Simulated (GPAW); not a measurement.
**In2O3 (R-3c): one start, several treatments of the self-energy**

Wanted: the gap of In2O3 (R-3c) under several approximations, with cost.

Method: LDA and many-body steps on it, plane waves, in GPAW 26.7.0.

**The experiments to reproduce.**

- Gap 3.08 eV: optical gap from linear extrapolation of the absorption edge; UV-visible absorption, Tauc-type extrapolation; powder (hydrothermally grown microspheres, annealed at 400 C) (“Fabrication and performance enhancement of an In2O3/BiVO4 heterojunction for N-butanol gas sensing applications”, 2024, pmc:11650617).

## 1. Set-up

It takes space group R-3c (No. 167, trigonal). The conventional cell has a = 5.487 Å, b = 5.487 Å, c = 14.510 Å, α = 90.00°, β = 90.00°, γ = 120.00°. Nearest to In lie 6 O at 2.12 to 2.26 Å. O has 4 In at 2.12 to 2.26 Å nearest. Farther neighbours and most contacts between anions are not listed.

Coordinates:

```xyz
10
Lattice="2.7435 1.5840 4.8367 -2.7435 1.5840 4.8367 0.0000 -3.1679 4.8367" Properties=species:S:1:pos:R:3 pbc="T T T"
In    0.0000    0.0000    5.1846
In    0.0000    0.0000    2.0704
In    0.0000    0.0000    9.3254
In    0.0000    0.0000   12.4396
O    -1.1084    1.5840    8.4642
O    -0.8176   -1.7519    8.4642
O     1.9259    0.1679    8.4642
O     1.1084   -1.5840    6.0458
O     0.8176    1.7519    6.0458
O    -1.9259   -0.1679    6.0458
```

The cell and positions come from the Crystallography Open Database and are kept as given unless a step says otherwise. This is not the form that In2O3 usually takes at ambient conditions.

## 2. Empty states on the mesh, 4×4×4 mesh, 160 bands

This step: GPAW 26.7.0; DFT, LDA, plane waves, PAW.

The sums over transitions need many empty states on a uniform mesh; this step solves for them.

File run.py:

```python
import json
import numpy as np
from gpaw.mpi import world
from gpaw import GPAW

calc = GPAW('gs.gpw').fixed_density(kpts={'size': (4, 4, 4), 'gamma': True},
    nbands=186,
    convergence={'bands': 160},
    txt='nscf.txt')
calc.write('full.gpw', mode='all')
res = {}
kpts = calc.get_ibz_k_points()
res['kpts'] = kpts
res['eigenvalues'] = [calc.get_eigenvalues(kpt=k) for k in range(len(kpts))]
res['n_electrons'] = calc.get_number_of_electrons()

if world.rank == 0:
    with open('result.json', 'w') as f:
        json.dump(res, f, default=lambda x: x.tolist())
```

Run with:

```
> mpirun -n 4 gpaw python run.py
```

Numbers of over 12 decimals in the logs are rounded to 6 here.

Log:

```text
Diagonalizing LCAO Hamiltonian
Converting LCAO to pw mode
convergence criteria:
- Maximum integral of absolute [eigenst]ate change: 4e-08 eV^2 / valence electron
maximum number of iterations: 100

SCF iterations
|iter     |     time |      energy | eigst |  dens |
|iter:   1|  |             | +3.74 |       |
|iter:   2|  |             | +2.48 |       |
|iter:   3|  |             | +1.39 |       |
[...]
|iter:  14|  |             | -6.98 |       |
|iter:  15|  |             | -7.25 |       |
|iter:  16|  |             | -7.74c|       |
SCF steps: 16
  __  _  _
 | _ |_)|_||  |
 |__||  | ||/\| - 26.7.0

Input parameters:
  mode=PW(ecut=600.0),
  convergence={'bands': 160},
  gpts=array([35, 35, 35]),
  kpts=MonkhorstPack(size=(4, 4, 4), gamma=True),
  maxiter=100,
  nbands=186,
  occupations=Occupations(name='fermi-dirac', width=0.001, fixmagmom=False),
  parallel={},
  xc=XC(name='LDA')
# Writing to full.gpw (mode='all')
  [... matrices ...]

timing:  # [seconds]
  Total: 0.073  # ━━━━━━━━━━━━━━━━━━━━━━━━━━━━━━━━━━━━━━━━━━━━━━━━━━━━━━━━━━━
```

The job ended after 2.5 min (4 MPI ranks of Arm Neoverse V1, shared host; peak memory 1.4 GiB).

This step gave:

```yaml
gap: 1.190 eV
k_of_the_valence_top: 0.25, 0, 0
k_of_the_conduction_bottom: 0, 0, 0
least_direct_gap: 1.217 eV
k_points_computed: 14
lowest_point_of_the_top_converged_band_above_the_valence_top: 48.94 eV
```

On this mesh the gap is 1.190 eV.

## 3. G0W0, Godby-Needs plasmon pole

Now the one-shot GW correction: screening in the RPA, then the self-energy of the levels asked for.

This step: G0W0 with a vertex from the rALDA kernel on LDA, plane waves, PAW.

File run.py:

```python
import json
import numpy as np
from gpaw.mpi import world
from gpaw.response.g0w0 import G0W0

gw = G0W0('full.gpw',
    filename='gw',
    kpts=[0, 2],
    bands=(42, 46),
    ecut=65,
    nbands=150,
    integrate_gamma='WS',
    ppa=True,
    xc='rALDA',
    fxc_mode=None,
    fxc_modes=['GWP', 'GWS', 'GWG'],
    do_GW_too=True)
gw.calculate()
res = {mode: {k: v for k, v in r.items() if k != 'sigma_eskwn'}
       for mode, r in gw.all_results.items()}

if world.rank == 0:
    with open('result.json', 'w') as f:
        json.dump(res, f, default=lambda x: x.tolist())
```

Run with:

```
> mpirun -n 4 gpaw python run.py
```

Log:

```text
Using integrator: PointIntegrator
FrequencyGridDescriptor(from 0.000+0.000j to 0.000+27.211j eV, 2 points)
Nonperiodic BCs:  [False False False]
Using integrator: PointIntegrator
FrequencyGridDescriptor(from 0.000+0.000j to 0.000+27.211j eV, 2 points)
Nonperiodic BCs:  [False False False]
  ___  _ _ _
 |   || | | |
 | | || | | |
 |__ ||_____|
 |___|

BZ k-points: Symmetries present (total): 6

  [... matrices ...]
64 k-points: 4 x 4 x 4 Monkhorst-Pack grid + [1/8,1/8,1/8]
14 k-points in the irreducible part of the Brillouin zone
       k-points in crystal coordinates                weights
   0:     0.00000000    0.00000000    0.00000000          1/64
   1:     0.25000000    0.00000000   -0.25000000          6/64
   2:     0.25000000    0.00000000    0.00000000          6/64
   3:     0.25000000    0.25000000   -0.25000000          6/64
   4:     0.25000000    0.25000000    0.00000000          6/64
   5:     0.25000000    0.25000000    0.25000000          2/64
   6:     0.50000000    0.00000000    0.00000000          3/64
   7:     0.50000000    0.00000000    0.25000000          6/64
   8:     0.50000000    0.25000000   -0.25000000          6/64
   9:     0.50000000    0.25000000    0.00000000          6/64
          ...
  13:     0.50000000    0.50000000    0.50000000          1/64

Distributing spins, k-points and bands (1 x 2 x 4) over 4 processes
Number of blocks: 1

Quasi particle states:
k-points (IBZ indices): [0, 2]
Band range: (42, 46)
  [... matrices ...]
Computational parameters:
Plane wave cut-off: 65 eV
Number of bands: 150
Coulomb cutoff: None
Broadening: 0.1 eV

fxc modes: GW, GWG, GWP, GWS
Kernel: rALDA
Using Godby-Needs plasmon-pole approximation:
  Fitting energy: i*E0, E0 = 1.000 Hartree
Summing all q:

Calculating screened Coulomb potential
No Coulomb truncation
FrequencyGridDescriptor(from 0.000+0.000j to 0.000+27.211j eV, 2 points)
Removing empty qpoint cache files...

Calculating chi0 body with:
    Ground state adapter containing:
    Number of spins: 1
    Number of kpoints: 64
    Number of irreducible kpoints: 14
    Number of completely occupied states: 44
    Number of partially occupied states: 44
    Occupied states memory: 28.785706 M / cpu

    Linear response parametrization:
    q_c: [0.0, 0.0, 0.0]
    Number of frequency points: 2
    Planewave cutoff: 65.0
    Number of bands: 150
    Number of planewaves: 157
    Broadening (eta): 1e-06
    comm.size: 4
    kncomm.size: 4
    blockcomm.size: 1

    Memory estimate of potentially large arrays:
        chi0_wGG: 0.752228 M / cpu
Integrating chi0 body.

Symmetries of q_c:
    Direct symmetries (Uq -> q): 6
    Indirect symmetries (TUq -> q): 0
In total 6 allowed symmetries.

  [... matrices ...]
14 groups of equivalent kpoints. 78.125% reduction.

Integral kind: response function
Integrating chi0 head and wings.

Symmetries of q_c:
    Direct symmetries (Uq -> q): 6
    Indirect symmetries (TUq -> q): 0
In total 6 allowed symmetries.

  [... matrices ...]
14 groups of equivalent kpoints. 78.125% reduction.

Integral kind: response function wings
Calculating rALDA kernel at 65.0 eV cutoff
q point 0 complete
q point 1 complete
q point 2 complete
q point 3 complete
q point 4 complete
q point 5 complete
[...]
q point 11 complete
q point 12 complete
q point 13 complete

[... the further q-points ...]

Results:
f:      Occupation numbers
eps:     KS-eigenvalues [eV]
vxc:     KS vxc [eV]
exx:     Exact exchange [eV]
sigma:   Self-energies [eV]
dsigma:  Self-energy derivatives
Z:       Renormalization factors
qp:      QP-energies [eV]

k-point 0 (0): (0.000, 0.000, 0.000)                GWP
band       f     eps     vxc     exx   sigma  dsigma       Z      qp
                                                                  GWP
  42   1.000   5.261 -22.873 -27.620   4.932  -0.301   0.769   5.402
  43   1.000   5.261 -22.873 -27.620   4.932  -0.301   0.769   5.402
  44   0.000   6.478 -16.748 -12.739  -2.604  -0.201   0.833   7.648
  45   0.000  10.692 -14.845  -9.333  -3.648  -0.207   0.828  12.236
                                                                  GWS
  42   1.000   5.261 -22.873 -27.620   4.524  -0.261   0.793   5.083
  43   1.000   5.261 -22.873 -27.620   4.523  -0.261   0.793   5.083
[...]
GWG
[...]
GW
[...]
k-point 1 (2): (0.250, 0.000, 0.000)                GWP
band       f     eps     vxc     exx   sigma  dsigma       Z      qp
                                                                  GWP
[...]
GWS
[...]
GWG
[...]
GW
[...]
43   1.000   5.288 -21.849 -26.880   4.950  -0.287   0.777   5.224
  44   0.000   8.066 -18.444 -14.597  -2.126  -0.216   0.822   9.482
  45   0.000  11.112 -18.526 -12.659  -3.258  -0.213   0.825  13.263
```

Wall time 23 min (4 MPI ranks); peak memory 10 GiB.

This step gave:

```
gap with the vertex in the polarisability    : 2.234 eV
gap with the vertex in the self-energy       : 2.783 eV
gap with the vertex in both                  : 2.583 eV
G0W0 gap on the points computed              : 2.459 eV
least direct G0W0 gap on the computed points : 2.459 eV
Z at the valence top                         : 0.7823
Z at the conduction bottom                   : 0.8392
starting gap on the mesh                     : 1.190 eV
k of the valence top                         : 0, 0, 0
k of the conduction bottom                   : 0, 0, 0
```

The gap on the mesh goes from 1.19 eV to 2.46 eV, a correction of +1.27 eV.

## 4. G0W0 with rALDA vertex

Changes to run.py since step 3:

```diff
@@ -9,4 +9,4 @@
     bands=(42, 46),
-    ecut=65,
-    nbands=150,
+    ecut=39,
+    nbands=69,
     integrate_gamma='WS',
@@ -14,5 +14,3 @@
     xc='rALDA',
-    fxc_mode=None,
-    fxc_modes=['GWP', 'GWS', 'GWG'],
-    do_GW_too=True)
+    fxc_mode='GWG')
 gw.calculate()
```

Run with:

```
> mpirun -n 4 gpaw python run.py
```

Log:

```text
Using integrator: PointIntegrator
FrequencyGridDescriptor(from 0.000+0.000j to 0.000+27.211j eV, 2 points)
Nonperiodic BCs:  [False False False]
Using integrator: PointIntegrator
FrequencyGridDescriptor(from 0.000+0.000j to 0.000+27.211j eV, 2 points)
Nonperiodic BCs:  [False False False]
  ___  _ _ _
 |   || | | |
 | | || | | |
 |__ ||_____|
 |___|

BZ k-points: Symmetries present (total): 6

  [... matrices ...]
64 k-points: 4 x 4 x 4 Monkhorst-Pack grid + [1/8,1/8,1/8]
14 k-points in the irreducible part of the Brillouin zone
       k-points in crystal coordinates                weights
   0:     0.00000000    0.00000000    0.00000000          1/64
   1:     0.25000000    0.00000000   -0.25000000          6/64
   2:     0.25000000    0.00000000    0.00000000          6/64
[...]
9:     0.50000000    0.25000000    0.00000000          6/64
          ...
  13:     0.50000000    0.50000000    0.50000000          1/64

Distributing spins, k-points and bands (1 x 2 x 4) over 4 processes
Number of blocks: 1

Quasi particle states:
k-points (IBZ indices): [0, 2]
Band range: (42, 46)
  [... matrices ...]
Computational parameters:
Plane wave cut-off: 39 eV
Number of bands: 69
Coulomb cutoff: None
Broadening: 0.1 eV

fxc modes: GWG
Kernel: rALDA
Using Godby-Needs plasmon-pole approximation:
  Fitting energy: i*E0, E0 = 1.000 Hartree
Summing all q:

Calculating screened Coulomb potential
No Coulomb truncation
FrequencyGridDescriptor(from 0.000+0.000j to 0.000+27.211j eV, 2 points)
Removing empty qpoint cache files...

Calculating chi0 body with:
    Ground state adapter containing:
    Number of spins: 1
    Number of kpoints: 64
    Number of irreducible kpoints: 14
    Number of completely occupied states: 44
    Number of partially occupied states: 44
    Occupied states memory: 28.785706 M / cpu

    Linear response parametrization:
    q_c: [0.0, 0.0, 0.0]
    Number of frequency points: 2
    Planewave cutoff: 39.0
    Number of bands: 69
    Number of planewaves: 65
    Broadening (eta): 1e-06
    comm.size: 4
    kncomm.size: 4
    blockcomm.size: 1

    Memory estimate of potentially large arrays:
        chi0_wGG: 0.128937 M / cpu
Integrating chi0 body.

Symmetries of q_c:
    Direct symmetries (Uq -> q): 6
    Indirect symmetries (TUq -> q): 0
In total 6 allowed symmetries.

  [... matrices ...]
14 groups of equivalent kpoints. 78.125% reduction.

Integral kind: response function
Integrating chi0 head and wings.

Symmetries of q_c:
    Direct symmetries (Uq -> q): 6
    Indirect symmetries (TUq -> q): 0
In total 6 allowed symmetries.

  [... matrices ...]
14 groups of equivalent kpoints. 78.125% reduction.

Integral kind: response function wings
Calculating rALDA kernel at 39.0 eV cutoff
q point 0 complete
q point 1 complete
q point 2 complete
[...]
q point 12 complete
q point 13 complete

[... the further q-points ...]

Results:
f:      Occupation numbers
eps:     KS-eigenvalues [eV]
vxc:     KS vxc [eV]
exx:     Exact exchange [eV]
sigma:   Self-energies [eV]
dsigma:  Self-energy derivatives
Z:       Renormalization factors
qp:      QP-energies [eV]

k-point 0 (0): (0.000, 0.000, 0.000)                GWG
band       f     eps     vxc     exx   sigma  dsigma       Z      qp
                                                                  GWG
  42   1.000   5.261 -22.873 -27.620   4.611  -0.292   0.774   5.156
  43   1.000   5.261 -22.873 -27.620   4.611  -0.292   0.774   5.155
  44   0.000   6.478 -16.748 -12.739  -1.941  -0.185   0.844   8.223
[...]
k-point 1 (2): (0.250, 0.000, 0.000)                GWG
band       f     eps     vxc     exx   sigma  dsigma       Z      qp
                                                                  GWG
[...]
44   0.000   8.066 -18.444 -14.597  -1.633  -0.214   0.824   9.891
  45   0.000  11.112 -18.526 -12.659  -2.531  -0.212   0.825  13.865
```

Elapsed: 5.5 min, on 4 MPI ranks; peak memory 5.2 GiB.

This step gave:

* quasiparticle gap on the points computed: 3.060 eV
* least direct quasiparticle gap on the computed points: 3.067 eV
* Z at the valence top: 0.7671
* Z at the conduction bottom: 0.8438
* starting gap on the mesh: 1.190 eV
* k of the valence top: 0.25, 0, 0
* k of the conduction bottom: 0, 0, 0

Against G0W0 in GPAW (4×4×4 mesh, 150 bands, screening to 65 eV, Godby-Needs plasmon pole), the gap moves by +0.601 eV.

## 5. Side by side

Times are wall times on 4 MPI ranks of Arm Neoverse V1, shared host, good to a factor of about two.

| run | mesh | bands | screening cutoff (eV) | DFT gap (eV) | gap on the mesh (eV) | direct (eV) | time |
| --- | --- | --- | --- | --- | --- | --- | --- |
| G0W0, Godby-Needs plasmon pole | 4×4×4 | 150 | 65 | 1.190 | 2.459 | 2.459 | 23 min |
| G0W0 with rALDA vertex | 4×4×4 | 69 | 39 | 1.190 | 3.060 | 3.067 | 5.5 min |

## 6. Summary of results

| Property | Result |
| --- | --- |
| G0W0, Godby-Needs plasmon pole | 2.459 eV |
| G0W0 with rALDA vertex | 3.060 eV |
| known limits | not at the basis limit; no spin-orbit coupling |

**Reading.** G0W0 with rALDA vertex: +0.601 eV against G0W0, Godby-Needs plasmon pole, at other bands or cutoff, so not like for like. With the rALDA kernel as a vertex the gap is 2.23 eV (in the polarisability), 2.78 eV (in the self-energy) and 2.58 eV (in both), against 2.46 eV without. Against experiment, by G0W0, Godby-Needs plasmon pole: the gap of 2.46 eV lies −0.62 eV from the measured 3.08 eV (optical, 2024). An exciton line or allowed optical edge lies below the quasiparticle gap by the binding energy; a forbidden edge can push the onset above it. These are gaps on the mesh, at modest bands and cutoff. The calculation has static nuclei and no excitons; a measured gap holds zero-point and thermal motion, which mostly lowers it. Bands and cutoff are finite, so the gap is not at the basis limit. The miss can reach some tenths of an eV and take either sign; the mesh is an error of its own. These stock PAW sets were not made for GW. In the G0W0 runs levels were corrected at 2 k points alone, so a gap called «on the mesh» is the least over those, and an edge elsewhere would be missed. Mesh or cutoff lie under what a gap needs, so these runs test behaviour and cost; their gaps are not to be quoted. The many-body steps are scalar-relativistic: spin-orbit coupling is not in them.

[Paths, hosts, dates, memory and timing lines, banners, echoed tables and standing remarks are left out of the program output.]

[Logs are printed without paths, hosts, clocks, repeated set-up lines and the standing remarks that a program may print on its own settings, such as how far it seeks lower states.]

[Runs of the session that timed out or met a known fault of the program may be left out.]

[Hosts, paths, dates, database ids (printed as entryN), source tags and the programs' standing remarks are cut or masked in the printed files.]
